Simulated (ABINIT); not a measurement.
# GaS (P6_3/mmc): G0W0 in ABINIT against the bands in the screening, part 2 of 2

How does the gap of GaS (P6_3/mmc) converge in the bands in the screening?

ABINIT 10.8.3; PBE and many-body steps on it, plane waves. Known limits of the many-body steps: not at the basis limit; exchange with frozen shells missing; no spin-orbit coupling; coarse k mesh.

So far. Step 2 (Screening, 3×3×1 mesh, 46 bands, screening to 106.1 eV): Local fields lower ε∞ by 10 %. On a Γ-centred mesh this coarse the value itself is usually too large, while a short band sum pulls it down. Step 5 (60 bands): The gap on the mesh goes from 1.65 eV to 2.74 eV, a correction of +1.09 eV.

## Step 7: 137 bands

This step: G0W0 on PBE, plane waves, norm-conserving pseudopotentials.

run.abi

```
acell 3*1.0 Angstrom
rprim 
  3.585000000019 -0.000000000004 0.000000000000
  -1.792500000006 3.104701072586 0.000000000000
  0.000000000000 0.000000000000 15.500000000000
ntypat 2
znucl 31 16
natom 8
typat 1 1 1 1 2 2 2 2
xred 
  0.333333333333 0.666666666667 0.170000000000
  0.666666666667 0.333333333333 0.670000000000
  0.333333333333 0.666666666667 0.330000000000
  0.666666666667 0.333333333333 0.830000000000
  0.333333333333 0.666666666667 0.600000000000
  0.666666666667 0.333333333333 0.100000000000
  0.333333333333 0.666666666667 0.900000000000
  0.666666666667 0.333333333333 0.400000000000
pp_dirpath "pseudos"
pseudos "Ga.upf, S.upf"
ecut 36
ngkpt 3 3 1
nshiftk 1
shiftk 0 0 0
kptopt 1
chksymbreak 0
istwfk *1
occopt 1
irdwfk 1
optdriver 4
nband 137
gwcalctyp 0
ecutsigx 36
symsigma 1
nkptgw 1
kptgw 
  0.0000000000 0.0000000000 0.0000000000
bdgw 
  36 40
ecuteps 3.9
irdscr 1
ppmodel 1
indata_prefix "in"
outdata_prefix "out"
tmpdata_prefix "tmp"
```

Started as:

```bash
> OMP_NUM_THREADS=1 mpirun -n 8 abinit run.abi > log
```

What it wrote:

```text
.Version 10.8.3 of ABINIT. v10.8.2 released Aug 2026.

 Symmetries : space group P6_3/m m c (#194); Bravais hP (primitive hexag.)
[... echo of the input left out ...]
== DATASET  1 ==================================================================
-   mpi_nproc: 8, omp_nthreads: 1 (-1 if OMP is not activated)

--- !DatasetInfo
iteration_state: {dtset: 1, }
dimensions: {natom: 8, nkpt: 3, mband: 137, nsppol: 1, nspinor: 1, nspden: 1, mpw: 12039, }
cutoff_energies: {ecut:  36.0, pawecutdg:  -1.0, }
[...]
38   3.710 -13.127 -15.447   1.948   0.782  -0.278 -13.418  -0.291   3.419
       39   5.361 -12.227  -7.850  -3.605   0.796  -0.257 -11.613   0.614   5.975
       40   6.061 -12.630  -8.049  -3.662   0.790  -0.265 -11.904   0.727   6.788

== END DATASET(S) ==============================================================
================================================================================

 -outvars: echo values of variables after computation  --------
           etotal      0.0000000000E+00
            nband         137
             nkpt           3
          spgroup         194
 [... the other variables as echoed above ...]

 Calculation completed.
```

It took 17 s on 8 MPI ranks of AMD EPYC 7R43, shared host; peak memory 1.9 GiB; 2.2 min of CPU time.

This step gave:

- G0W0 gap on the points computed: 2.556 eV
- starting gap on the mesh: 1.651 eV
- k of the valence top: 0, 0, 0
- k of the conduction bottom: 0, 0, 0
- least direct G0W0 gap on the computed points: 2.556 eV

Against the run before, the gap moves by −0.184 eV.

## Step 8: Screening, 3×3×1 mesh, 267 bands, screening to 106.1 eV

This step: RPA screening on PBE, plane waves, norm-conserving pseudopotentials.

Edit run.abi of step 7 so:

```diff
@@ -29,15 +29,8 @@
 irdwfk 1
-optdriver 4
-nband 137
-gwcalctyp 0
-ecutsigx 36
-symsigma 1
-nkptgw 1
-kptgw 
-  0.0000000000 0.0000000000 0.0000000000
-bdgw 
-  36 40
+optdriver 3
+nband 267
 ecuteps 3.9
-irdscr 1
-ppmodel 1
+inclvkb 2
+awtr 1
+symchi 1
 indata_prefix "in"
```

What it wrote:

```text
.Version 10.8.3 of ABINIT. v10.8.2 released Aug 2026.

 Symmetries : space group P6_3/m m c (#194); Bravais hP (primitive hexag.)
[... echo of the input left out ...]
== DATASET  1 ==================================================================
-   mpi_nproc: 8, omp_nthreads: 1 (-1 if OMP is not activated)

--- !DatasetInfo
iteration_state: {dtset: 1, }
dimensions: {natom: 8, nkpt: 3, mband: 267, nsppol: 1, nspinor: 1, nspden: 1, mpw: 12039, }
cutoff_energies: {ecut:  36.0, pawecutdg:  -1.0, }
[...]
--------------------------------------------------------------------------------
[... chi0 elements left out ...]
 For q-point:  0.000010 0.000020 0.000030
  dielectric constant =   9.7116
  dielectric constant without local fields =  11.0891

  Average fulfillment of the sum rule on Im[epsilon] for q-point    1 :     63.90  [%]
[... wings left out ...]
  q-point number  2        q = ( 0.333333, 0.000000, 0.000000) [r.l.u.]
--------------------------------------------------------------------------------
[... chi0 elements left out ...]
  Average fulfillment of the sum rule on Im[epsilon] for q-point    2 :     60.43  [%]

 [... 1 further q-points ...]
```

It took 1.9 min on 8 MPI ranks; peak memory 3.4 GiB; 15 min of CPU time.

This step gave:

| Item | Value |
| --- | --- |
| ε∞ with local fields, on this mesh, along the program's q direction | 9.712 |
| the same without local fields | 11.09 |
| plasma frequency | 24.65 eV |
| plane waves in the screening matrix | 393 |

## Step 9: 267 bands

This step: G0W0 on PBE, plane waves, norm-conserving pseudopotentials.

Edit run.abi of step 8 so:

```diff
@@ -29,8 +29,15 @@
 irdwfk 1
-optdriver 3
-nband 267
+optdriver 4
+nband 137
+gwcalctyp 0
+ecutsigx 36
+symsigma 1
+nkptgw 1
+kptgw 
+  0.0000000000 0.0000000000 0.0000000000
+bdgw 
+  36 40
 ecuteps 3.9
-inclvkb 2
-awtr 1
-symchi 1
+irdscr 1
+ppmodel 1
 indata_prefix "in"
```

What it wrote:

```text
.Version 10.8.3 of ABINIT. v10.8.2 released Aug 2026.

 Symmetries : space group P6_3/m m c (#194); Bravais hP (primitive hexag.)
[... echo of the input left out ...]
== DATASET  1 ==================================================================
-   mpi_nproc: 8, omp_nthreads: 1 (-1 if OMP is not activated)

--- !DatasetInfo
iteration_state: {dtset: 1, }
dimensions: {natom: 8, nkpt: 3, mband: 137, nsppol: 1, nspinor: 1, nspden: 1, mpw: 12039, }
cutoff_energies: {ecut:  36.0, pawecutdg:  -1.0, }
[...]
38   3.710 -13.127 -15.447   1.903   0.785  -0.274 -13.454  -0.327   3.383
       39   5.361 -12.227  -7.850  -3.688   0.797  -0.255 -11.678   0.549   5.909
       40   6.061 -12.630  -8.049  -3.745   0.790  -0.265 -11.970   0.661   6.722

== END DATASET(S) ==============================================================
================================================================================

 -outvars: echo values of variables after computation  --------
           etotal      0.0000000000E+00
            nband         137
             nkpt           3
          spgroup         194
 [... the other variables as echoed above ...]

 Calculation completed.
```

Elapsed: 13 s, on 8 MPI ranks; peak memory 1.9 GiB.

Numbers from this step:

```yaml
g0w0_gap_on_the_points_computed: 2.526 eV
starting_gap_on_the_mesh: 1.651 eV
k_of_the_valence_top: 0, 0, 0
k_of_the_conduction_bottom: 0, 0, 0
least_direct_g0w0_gap_on_the_computed_points: 2.526 eV
```

Against the run before, the gap moves by −0.030 eV.

## Step 10: The runs together

Times are wall times on 8 MPI ranks of AMD EPYC 7R43, shared host, good to a factor of about two. A run's time includes the screening step that it read.

```csv
run,mesh,bands,screening cutoff (eV),DFT gap (eV),gap on the mesh (eV),direct (eV),ε∞ used,time
46 bands,3×3×1,137,106.1,1.651,3.193,3.193,9.06,26 s
60 bands,3×3×1,137,106.1,1.651,2.740,2.740,9.53,31 s
137 bands,3×3×1,137,106.1,1.651,2.556,2.556,9.67,1.7 min
267 bands,3×3×1,137,106.1,1.651,2.526,2.526,9.71,2.1 min
```

## Step 11: Outcome

```
46 bands     : 3.193 eV
60 bands     : 2.740 eV
137 bands    : 2.556 eV
267 bands    : 2.526 eV
known limits : not at the basis limit; exchange with frozen shells missing; no spin-orbit coupling; coarse k mesh
```

What this shows: The setting moved: bands in the screening. From 46 bands to 267 bands the gap moves by −0.67 eV, for 4.8 times the time. The last step still moves it by −0.030 eV. Bands and screening cutoff are coupled, so a series along one setting does not show full convergence. Bands and cutoff are finite, so the gap is not at the basis limit. The miss can reach some tenths of an eV and take either sign; the mesh is an error of its own. In the G0W0 runs levels were corrected at 1 k point alone, so a gap called «on the mesh» is the least over those, and an edge elsewhere would be missed. The 3×3×1 mesh is coarse for this cell, which bears on the long-range parts of exchange and screening. The norm-conserving file of at least one element keeps a d shell over frozen s and p shells of the same row. Exchange with those shells is missing from the self-energy, an error of 0.3 to 0.9 eV in cases checked, whose sign depends on which edge lies on those atoms. The many-body steps are scalar-relativistic: spin-orbit coupling is not in them.

[Paths, hosts, dates, memory and timing lines, banners, echoed tables and standing remarks are left out of the program output.]

[Logs are printed without paths, hosts, clocks, repeated set-up lines and the standing remarks that a program may print on its own settings, such as how far it seeks lower states.]

[Runs of the session that timed out or met a known fault of the program may be left out.]

[Hosts, paths, dates, database ids (printed as entryN), source tags and the programs' standing remarks are cut or masked in the printed files.]

[G0W0 gaps are taken among the corrected bands and points alone; a level outside them can change the order at an edge.]

[Where the unnamed code stands beside ABINIT at settings called matched, ABINIT's density can come from a denser mesh and the files from another edition; pairs whose starting gaps differed by over 0.03 eV were left out, so agreement reads better than it is.]
